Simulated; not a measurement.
# Optical spectrum of ZnBr2 (model structure), level by level, part 2 of 2

Settings are changed, step by step, from a base run on ZnBr2 (model structure). The structure is a model built here, which may or may not match a known phase.

DFT, PBE, plane-wave PAW, default files, scalar-relativistic, independent-particle optical response without local fields.

So far. Step 4 (Open boundary along the normal): The static polarisability stays at 1.96 Å, the least direct gap stays at 3.54 eV, the onset stays at 3.68 eV and the strongest peak stays at 6.60 eV, at 1.9 times the base run's time. Step 5 (Functional PBEsol): The static polarisability goes from 1.96 to 2.01 Å, the least direct gap goes from 3.54 to 3.48 eV, the onset goes from 3.68 to 3.61 eV and the strongest peak goes from 6.60 to 6.48 eV, at about the same cost.

## (7) Sum at the mesh points, 14×14×1

How good is the plain sum over mesh points?

Input file input.yaml:

```yaml
crystal:
  lattice:
    - [3.7978961322, 5.9e-09, 0.0]
    - [1.898948061, 3.2890745344, 0.0]
    - [0.0, 0.0, 17.97]
  atoms:
    - { symbol: Br, position: [0.6666666667, 0.6666666667, 0.4174439554] }
    - { symbol: Br, position: [0.3333333333, 0.3333333333, 0.5825560446] }
    - { symbol: Zn, position: [0.0, 0.0, 0.5] }
kpoints:
  mp_grid: { grid: [8, 8, 1] }
scf:
  occupations: { method: fixed }
hamiltonian:
  xc: pbe
  pseudopotentials: { kind: paw }
output:
  optics:
    e_range: [0, 12]
    de: 0.05
    sigma: 0.1
    nscf_kmesh: { grid: [14, 14, 1] }
    kdotp_interpolation: "off"
    bands: { spectra_wanted_up_to: 12 }
```

Run with:

```
$ dft run input.yaml --threads 4 --pin off --max-ram 8192MiB --backend cpu --events-out ev --progress --plain --runs-dir out
```

Numbers of over 12 decimals in the logs are rounded to 6 here.

What it wrote:

```text
[...]
Crystal: 3 atoms, lattice volume = 224.473 Å³
Basis set: ecut = 420 eV, 4405 PW (Γ)
Bands: 17, of which v1, the nominal top of the filled ones, is band 13 counted from 1 (12 counted from 0)
[...]
k-points: 10 of 64
[...]
SCF 1 converged in 9 iterations: F = -8887.848940 eV  dr2 = 3.33e-13
[...]
SCF converged after 9 iterations
Free energy (F): -8887.848940 eV
[...]
Fermi energy:    -3.497680 eV
[...]
(head of the table of spectra)
# eps_inf(xx yy zz) = 2.372601 2.372601 2.177840
# eps_inf_bands = all
# eps_inf_summed_bands(xx yy zz) = 2.336063 2.336063 2.142287
# eps_inf_completed(xx yy zz) = 2.372601 2.372601 2.177840
# k_sum = mesh_points (output.optics.kdotp_interpolation: off)
# eps_inf_relative_error = 0.0025
# f_sum_n_eff(xx yy zz) = 14.578218 14.578218 14.632647 of n_electrons = 26.000000
# f_sum_n_eff_momentum_only(xx yy zz) = 13.880193 13.880193 14.002247
# n_bands = 41
# n_bands_set_by = photon_energy
# valid_up_to_ev = 17.577606
# evaluated_top_ev = 34.550000
# all_electron_strengths = true
# band_completion = completed
# lanczos_steps = 9
# wanted_up_to_ev = 12.000000
```

Wall time 5.7 s (4 threads of Intel Xeon Platinum 8488C (Sapphire Rapids), shared host); peak memory 0.61 GiB.

Read-outs, printed or worked out from the files:

| Quantity | Value |
| --- | --- |
| static polarisability along x | 1.963 Å |
| least direct gap on the mesh | 3.545 eV |
| spectra valid up to | 17.58 eV |
| electrons in the f-sum | 14.58 |

The sum runs over mesh points 0.14 Å⁻¹ apart with no interpolation, so peaks are partly noise of the mesh and static values carry its error.

The absorbance of the free sheet has structure finer than the step of the table below, so its rows give means over 0.25 eV, whole bins alone (the curve runs from 0 to 12 eV). Peaks (eV: height): base run 5.200: 17.2, 6.600: 21.0, 8.200: 15.7, 9.150: 15.6, 10.050: 15.1; sum at the mesh points, 14×14×1 5.200: 19.2, 6.550: 21.0, 6.800: 20.0, 7.550: 12.5, 8.200: 17.0, 9.100: 16.4, 10.050: 15.7.

The runs together. The absorbance of the free sheet by photon energy; means over each step:

| photon energy (eV) | base run (%) | sum at the mesh points, 14×14×1 (%) |
| --- | --- | --- |
| 3.25 | 1.5e-4 | 0 |
| 3.50 | 0.0811 | 0.0629 |
| 3.75 | 1.27 | 1.41 |
| 4.00 | 3.03 | 2.59 |
| 4.25 | 3.27 | 4.21 |
| 4.50 | 3.66 | 2.03 |
| 4.75 | 4.53 | 6.11 |
| 5.00 | 10.2 | 8.79 |
| 5.25 | 14.4 | 15.4 |
| 5.50 | 8.10 | 7.28 |
| 5.75 | 8.04 | 8.54 |
| 6.00 | 7.72 | 7.44 |
| 6.25 | 11.7 | 11.7 |
| 6.50 | 17.8 | 17.4 |
| 6.75 | 17.3 | 18.7 |
| 7.00 | 11.4 | 9.84 |
| 7.25 | 6.88 | 5.38 |
| 7.50 | 7.76 | 10.2 |
| 7.75 | 9.66 | 8.88 |
| 8.00 | 12.9 | 12.1 |
| 8.25 | 14.1 | 14.8 |
| 8.50 | 9.91 | 9.80 |
| 8.75 | 10.3 | 9.79 |
| 9.00 | 13.5 | 14.5 |
| 9.25 | 13.5 | 12.5 |
| 9.50 | 11.3 | 11.7 |
| 9.75 | 10.7 | 10.8 |
| 10.00 | 12.9 | 12.6 |
| 10.25 | 11.3 | 11.4 |
| 10.50 | 10.7 | 11.0 |
| 10.75 | 8.75 | 7.85 |
| 11.00 | 7.50 | 8.40 |
| 11.25 | 7.39 | 6.78 |
| 11.50 | 6.93 | 7.34 |
| 11.75 | 7.80 | 7.61 |

The static polarisability stays at 1.96 Å and the least direct gap stays at 3.54 eV, in 46 % of the base run's time.

## (8) Biaxial strain, x +2.0 %, y +2.0 %

How does the response follow a deformation of the cell?

input.yaml, the sections that differ from step 7:

```yaml
crystal:
  lattice:
    - [3.8738540549, 6.0e-09, 0.0]
    - [1.9369270222, 3.3548560251, 0.0]
    - [0.0, 0.0, 17.97]
  atoms:
    - { symbol: Br, position: [0.6666666667, 0.6666666667, 0.4174439554] }
    - { symbol: Br, position: [0.3333333333, 0.3333333333, 0.5825560446] }
    - { symbol: Zn, position: [0.0, 0.0, 0.5] }
output:
  optics:
    e_range: [0, 12]
    de: 0.05
    sigma: 0.1
    nscf_kmesh: { grid: [15, 15, 1] }
    bands: { spectra_wanted_up_to: 12 }
# kpoints, scf, hamiltonian: as in step 7
```

What it wrote:

```text
[...]
Crystal: 3 atoms, lattice volume = 233.542 Å³
Basis set: ecut = 420 eV, 4597 PW (Γ)
Bands: 17, of which v1, the nominal top of the filled ones, is band 13 counted from 1 (12 counted from 0)
[...]
k-points: 10 of 64
[...]
SCF 1 converged in 9 iterations: F = -8887.829433 eV  dr2 = 7.18e-14
[...]
SCF converged after 9 iterations
Free energy (F): -8887.829433 eV
[...]
Fermi energy:    -3.741327 eV
[...]
(head of the table of spectra)
# eps_inf(xx yy zz) = 2.367026 2.367026 2.162078
# eps_inf_bands = all
# eps_inf_summed_bands(xx yy zz) = 2.332066 2.332066 2.127669
# eps_inf_completed(xx yy zz) = 2.367026 2.367026 2.162078
# k_sum = mesh_cells
# eps2_relative_error = 0.0008
# eps_inf_relative_error = 0.0043
# f_sum_n_eff(xx yy zz) = 14.584926 14.584926 14.604595 of n_electrons = 26.000000
# f_sum_n_eff_momentum_only(xx yy zz) = 13.909447 13.909447 13.994801
# n_bands = 42
# n_bands_set_by = photon_energy
# valid_up_to_ev = 17.424843
# evaluated_top_ev = 34.400000
# all_electron_strengths = true
# band_completion = completed
# lanczos_steps = 9
# wanted_up_to_ev = 12.000000
# change_inside_cells = 0.0009 (estimated)
```

Run time: 13 s. Hardware: 4 threads; peak memory 1.1 GiB; 47 s of CPU time.

This step gave:

* static polarisability along x: 1.955 Å
* onset (0.5 % absorbance, or the direct gap if higher): 3.486 eV
* strongest absorbance peak: 6.553 eV
* peak absorbance: 20.90 %
* least direct gap on the mesh: 3.390 eV
* bands summed: 42
* spectra valid up to: 17.42 eV
* program's estimate of the k-sum error in Im epsilon: 0.08 %

The atoms keep their fractional positions in the strained cell; they aren't relaxed.

The absorbance of the free sheet has structure finer than the step of the table below, so its rows give means over 0.25 eV, whole bins alone (the curve runs from 0 to 12 eV). Peaks (eV: height): base run 5.200: 17.2, 6.600: 21.0, 8.200: 15.7, 9.150: 15.6, 10.050: 15.1; biaxial strain, x +2.0 %, y +2.0 % 5.000: 17.3, 6.550: 20.9, 8.150: 14.5, 8.950: 14.6, 10.000: 15.4.

The runs together. The absorbance of the free sheet by photon energy; means over each step:

| photon energy (eV) | base run (%) | biaxial strain, x +2.0 %, y +2.0 % (%) |
| --- | --- | --- |
| 3.00 | 0 | 0 |
| 3.25 | 1.5e-4 | 0.0222 |
| 3.50 | 0.0811 | 0.777 |
| 3.75 | 1.27 | 2.85 |
| 4.00 | 3.03 | 3.30 |
| 4.25 | 3.27 | 3.64 |
| 4.50 | 3.66 | 3.93 |
| 4.75 | 4.53 | 6.86 |
| 5.00 | 10.2 | 15.0 |
| 5.25 | 14.4 | 8.06 |
| 5.50 | 8.10 | 7.24 |
| 5.75 | 8.04 | 7.65 |
| 6.00 | 7.72 | 7.90 |
| 6.25 | 11.7 | 13.1 |
| 6.50 | 17.8 | 19.1 |
| 6.75 | 17.3 | 12.9 |
| 7.00 | 11.4 | 8.06 |
| 7.25 | 6.88 | 6.60 |
| 7.50 | 7.76 | 7.46 |
| 7.75 | 9.66 | 9.58 |
| 8.00 | 12.9 | 12.7 |
| 8.25 | 14.1 | 12.4 |
| 8.50 | 9.91 | 9.59 |
| 8.75 | 10.3 | 11.7 |
| 9.00 | 13.5 | 13.5 |
| 9.25 | 13.5 | 10.1 |
| 9.50 | 11.3 | 9.71 |
| 9.75 | 10.7 | 9.79 |
| 10.00 | 12.9 | 13.6 |
| 10.25 | 11.3 | 10.7 |
| 10.50 | 10.7 | 9.80 |
| 10.75 | 8.75 | 8.07 |
| 11.00 | 7.50 | 6.47 |
| 11.25 | 7.39 | 7.29 |
| 11.50 | 6.93 | 7.43 |
| 11.75 | 7.80 | 7.52 |

The static polarisability goes from 1.96 to 1.95 Å, the least direct gap goes from 3.54 to 3.39 eV, the onset goes from 3.68 to 3.49 eV and the strongest peak goes from 6.60 to 6.55 eV, at about the same cost.

## (9) Cost and result

Missteps, static runs and runs along another axis are left out of this table.

Times are for 4 threads of Intel Xeon Platinum 8488C (Sapphire Rapids), shared host. Results by setting:

| no. | run | static polarisability along x (Å) | least direct gap on the mesh (eV) | time | memory (GiB) |
| --- | --- | --- | --- | --- | --- |
| 1 | spectrum | 1.963 | 3.545 | 12 s | 1.1 |
| 2 | open boundary along the normal | 1.963 | 3.545 | 24 s | 1.2 |
| 3 | functional PBEsol | 2.015 | 3.478 | 12 s | 1.0 |
| 4 | sum at the mesh points, 14×14×1 (k not converged) | 1.963 | 3.545 | 5.7 s | 0.61 |
| 5 | biaxial strain, x +2.0 %, y +2.0 % | 1.955 | 3.390 | 13 s | 1.1 |

## (10) Results

* static polarisability along x: 1.96 Å
* onset (0.5 % absorbance, or the direct gap if higher): 3.68 eV
* strongest absorbance peak: 6.60 eV
* peak absorbance: 21.0 %

What this shows: The static polarisability, missteps apart, moves most in “functional PBEsol” (+3 %). It changes by under 1 % in “biaxial strain, x +2.0 %, y +2.0 %”, “sum at the mesh points, 14×14×1” and “open boundary along the normal”. In the base run the highest peak of the absorbance is 21.0 % of normally incident light, at 6.60 eV (E ∥ x, up to 12 eV). Across the runs of step 9 the static polarisability along x runs from 1.95 Å (biaxial strain, x +2.0 %, y +2.0 %) to 2.01 Å (functional PBEsol), while the wall time spans a factor of 4.2. Excitons and phonon-assisted transitions are missing, and so are local fields; PBE gaps are as a rule too small, which pulls the onset down and the polarisability up. In the base run ε includes the program's bounded estimate of what the bands above those summed add. In the base run the cell is 18.0 Å high, and the in-plane polarisability is (ε − 1) times that height over 4π; a run in another cell uses its own height.

[Logs are printed without paths, hosts, clocks, repeated set-up lines and the standing remarks that a program may print on its own settings, such as how far it seeks lower states.]

[Hosts, paths, dates, database ids (printed as entryN), source tags and the programs' standing remarks are cut or masked in the printed files.]
